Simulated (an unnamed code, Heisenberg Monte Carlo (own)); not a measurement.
**MnO (Manganosite): checking a spin model with pencil and paper**

The couplings of MnO (Manganosite) come from one DFT run. What ordering temperature do they give in mean field, and can the program's values be reproduced by hand?

Method: PBEsol with U = 4 eV on Mn d; plane-wave spin-polarised DFT, collinear, default PAW files, exchange couplings from one run's states, in the unnamed code.

Experimental background.

“Magnetic structure determination from the magnetic pair distribution function (mPDF): ground state of MnO” (2014, arxiv:1410.6377) quotes from earlier work for MnO, rock salt (powder): ordering temperature (Neel temperature) 118 K [literature value from earlier neutron diffraction studies, not measured on this sample].

In doubt: couplings from runs with rigid moments are approximate, which bears on exchange couplings and what follows from them.

## (1) Set-up

Symmetry: Fm-3m, No. 225, cubic system. The conventional cell has a = 4.446 Å, b = 4.446 Å, c = 4.446 Å, α = 90.00°, β = 90.00°, γ = 90.00°. Nearest to Mn lie 6 O at 2.22 Å. Nearest to O lie 6 Mn at 2.22 Å. Farther neighbours and most contacts between anions are not listed.

## (2) Given

Input file input.yaml:

```yaml
crystal:
  lattice:
    - [0.0, 2.223, 2.223]
    - [2.223, 0.0, 2.223]
    - [4.446, 4.446, 0.0]
  atoms:
    - { symbol: Mn, position: [0.0, 0.0, 0.0], spin: 4.2 }
    - { symbol: Mn, position: [0.0, 0.0, 0.5], spin: -4.2 }
    - { symbol: O, position: [0.5, 0.5, 0.25] }
    - { symbol: O, position: [0.5, 0.5, 0.75] }
magnetization:
  spin_polarized: true
kpoints:
  mp_grid: { grid: [10, 10, 5] }
  band_path:
    path:
      - [0.0, 0.0, 0.0]
      - [0.0, 0.0, -0.5]
      - [0.3125, 0.625, 0.125]
      - [0.3125, 0.6875, 0.5]
      - [0.5, 0.5, 0.5]
      - [0.0, 0.0, 0.0]
      - [0.34375, 0.6875, 0.6875]
    npoints: 11
hamiltonian:
  xc: pbesol
  hubbard:
    sites: [{ species: Mn, l: d, u_eff: 4.0, starting_ns: occupation_matrices }]
    projectors: ortho-atomic
scf:
  occupations: { method: fermi_dirac, width: 0.05 }
  lower_state_search: "off"
output:
  write_bands: true
  eigenstates:
    nscf_kmesh: { grid: [10, 10, 5] }
    top_band: c31
    exchange_couplings: { magnetic: [{ species: Mn }] }
checkpoint:
  read: ground.run
```

Started as:

```
$ dft run input.yaml --threads 4 --pin off --max-ram 8192MiB --backend cpu --events-out ev --progress --plain --runs-dir out
```

Numbers of over 12 decimals in the logs are rounded to 6 here.

Log:

```text
[...]
k-point 1 ↑: bands = [... 17 lower, 9.7303, 9.7303, 11.3543, 11.3543, 14.0270, 16.1418, 16.4271, 16.4271, ... 6 higher]
  k-point 2 ↑: bands = [... 17 lower, 9.4001, 9.4001, 11.6676, 11.6676, 15.2301, 15.8708, 16.3938, 16.3938, ... 6 higher]
  k-point 57 ↓: bands = [... 17 lower, 9.4343, 9.7921, 10.8623, 11.3101, 16.4720, 16.6091, 16.8683, 17.1979, ... 6 higher]
Occupation matrices written to <dir>
[key lines of the parts left out:]
SCF converged after 12 iterations
Magnetization: -0.0000 μB (21.0000 up, 21.0000 down)
Free energy (F): -8857.335969 eV
Fermi energy:    12.564054 eV
```

Run time: 2 min. Hardware: 4 threads of Arm Neoverse V1, shared host; peak memory 1.1 GiB; 7.9 min of CPU time.

This run about the antiferromagnetic state, at constrained moments, gave the couplings below. The convention is E = −Σ J_ij e_i·e_j over ordered pairs of unit vectors, so every pair counts twice and J > 0 favours parallel moments. The Mn atoms that carry the moments see the same couplings, so one of them stands for all; s is +1 for neighbours whose moment is parallel in this state and −1 for opposed ones.

| distance (Å) | neighbours z | s | J (meV) |
| --- | --- | --- | --- |
| 3.14 | 6 | +1 | -3.04 |
| 3.14 | 6 | -1 | -3.39 |
| 4.45 | 6 | -1 | -2.25 |
| 5.45 | 6 | +1 | -0.00821 |
| 5.45 | 6 | +1 | 0.00135 |
| 5.45 | 12 | -1 | -0.0115 |
| 6.29 | 6 | +1 | -0.0825 |
| 6.29 | 6 | +1 | -0.0742 |
| 7.03 | 12 | +1 | -0.0396 |
| 7.03 | 12 | -1 | -0.0462 |

Shells beyond 7.03 Å are left out: from this cut on the running sum stays, over the next shells, within 2.5 % of the sum out to 9.4 Å, so closeness to the program's value is partly built in; the exercise shows the formula.

## (3) Mean-field temperature

In mean field each spin sees h = 2 J₀ m along its own direction, with J₀ = Σ z s J (the 2 comes from counting each pair twice). For classical unit spins m = coth x − 1/x with x = h/k_BT, which is x/3 for small x, so order sets in at k_BT = 2 J₀/3.

| distance (Å) | z × s × J | term (meV) | running J₀ (meV) | 2 J₀/3k_B (K) |
| --- | --- | --- | --- | --- |
| 3.14 | 6 × (+1) × (-3.04) | -18.2 | -18.2 | -141 |
| 3.14 | 6 × (-1) × (-3.39) | 20.3 | 2.10 | 16.2 |
| 4.45 | 6 × (-1) × (-2.25) | 13.5 | 15.6 | 121 |
| 5.45 | 6 × (+1) × (-0.00821) | -0.0493 | 15.6 | 120 |
| 5.45 | 6 × (+1) × (0.00135) | 0.0081 | 15.6 | 120 |
| 5.45 | 12 × (-1) × (-0.0115) | 0.138 | 15.7 | 121 |
| 6.29 | 6 × (+1) × (-0.0825) | -0.495 | 15.2 | 118 |
| 6.29 | 6 × (+1) × (-0.0742) | -0.445 | 14.8 | 114 |
| 7.03 | 12 × (+1) × (-0.0396) | -0.475 | 14.3 | 110 |
| 7.03 | 12 × (-1) × (-0.0462) | 0.554 | 14.8 | 115 |

With k_B = 0.08617 meV/K: T = 2 × 14.84 / (3 × 0.08617) = 115 K. The program, summing all shells, gives 115 K.

## (4) A check against total energies

The energy of a collinear order is −Σ z s J a spin, with the signs s of that order. Summed by program over every pair out to 9.4 Å, against the free energies of self-consistent runs at a smearing of 0.05 eV (meV a magnetic atom, above «antiferro q=(0,0,1/2) +−»; q in fractions of the reciprocal vectors of the smallest cell):

| typed order | from the couplings | self-consistent | largest moment (μB) |
| --- | --- | --- | --- |
| antiferro q=(0,1/2,1/2) +− | 16.1 | 21.1 | 4.26 |
| ferro + | 69.3 | 70.2 | 4.27 |

## (5) Outcome

| Quantity | Value |
| --- | --- |
| J₀ from the table | 14.8 meV |
| mean-field temperature by hand | 115 K |
| mean-field temperature of the program | 115 K |

In words: The table gives J₀ = 14.8 meV and a mean-field temperature of 115 K, 0.58 % from the program's value. Summed by distance, the neighbours at 4.45 Å support the order most, with 13.5 meV. The negative terms, 5 of 10, work against the order and lower J₀ by 19.7 meV together. The couplings miss the energies of the other orders by up to 23 %; leaving out the last 1 Å of pairs moves the sums by up to 0.0912 meV. Fluctuations lower the estimate: 63.6 K by Tyablikov, 62.6 K by Monte Carlo (own code), smoothed heat-capacity peak and 70.3 K by its susceptibility peak, against 115 K in mean field. Possible causes of the miss against experiment: the U used is a customary value (see the range over U); the sums over empty bands are not converged; classical spins order lower than quantum ones.

What this leaves open: The temperatures are classical; the common factor (S+1)/S = 1.4 would raise each of them, so which level comes nearest to experiment can rest on a cancellation. On simple test lattices, Monte Carlo cells of this size put the heat-capacity peak about 5 % under the transition. In sibling runs with other settings (the kind of rotation, the Hubbard U, the functional and Hund's J; 2 of 7 at rigid moments) the mean-field temperature, where this order stays the lowest by its couplings, runs from 73.0 to 171 K; it is not, or not firmly, in 2 (U = 0 and LDA with U = 4 eV on Mn d). This exercise is set only for crystals whose listed pairs give the program's mean-field value within 4 %, so that agreement is no test of the method. Temperatures are for classical spins of fixed length. The cell is a database entry; whether it is the phase that this substance takes at low temperature was not checked, so the results belong to this structure alone. The program's own search for lower states was off in the run that this rests on.

Calculation against experiment:

| quantity | measured | mean field, by hand | Tyablikov | Monte Carlo (own code), smoothed heat-capacity peak | its susceptibility peak |
| --- | --- | --- | --- | --- | --- |
| ordering temperature (K) | 118 | 115 (-2.7 %) | 64 (-46.1 %) | 63 (-46.9 %) | 70 (-40.4 %) |

Measured values from arxiv:1410.6377 (2014).

**Verdict.** For the ordering temperature, of the levels listed nearest comes mean field, by hand (-2.7 %) and farthest Monte Carlo (own code), smoothed heat-capacity peak (-46.9 %). No cell relaxation is part of this session. Limits of convergence are named above.

[Logs and program files are shortened in this print: banners, set-up blocks, solver, clock and traceback lines can be left out without a mark of their own.]

[Logs are printed without paths, hosts, clocks, repeated set-up lines and the standing remarks that a program may print on its own settings, such as how far it seeks lower states.]

[Hosts, paths, dates, database ids (printed as entryN), source tags and the programs' standing remarks are cut or masked in the printed files.]

[Where a cell is said to come from a database of computed structures, the database is the Materials Project.]
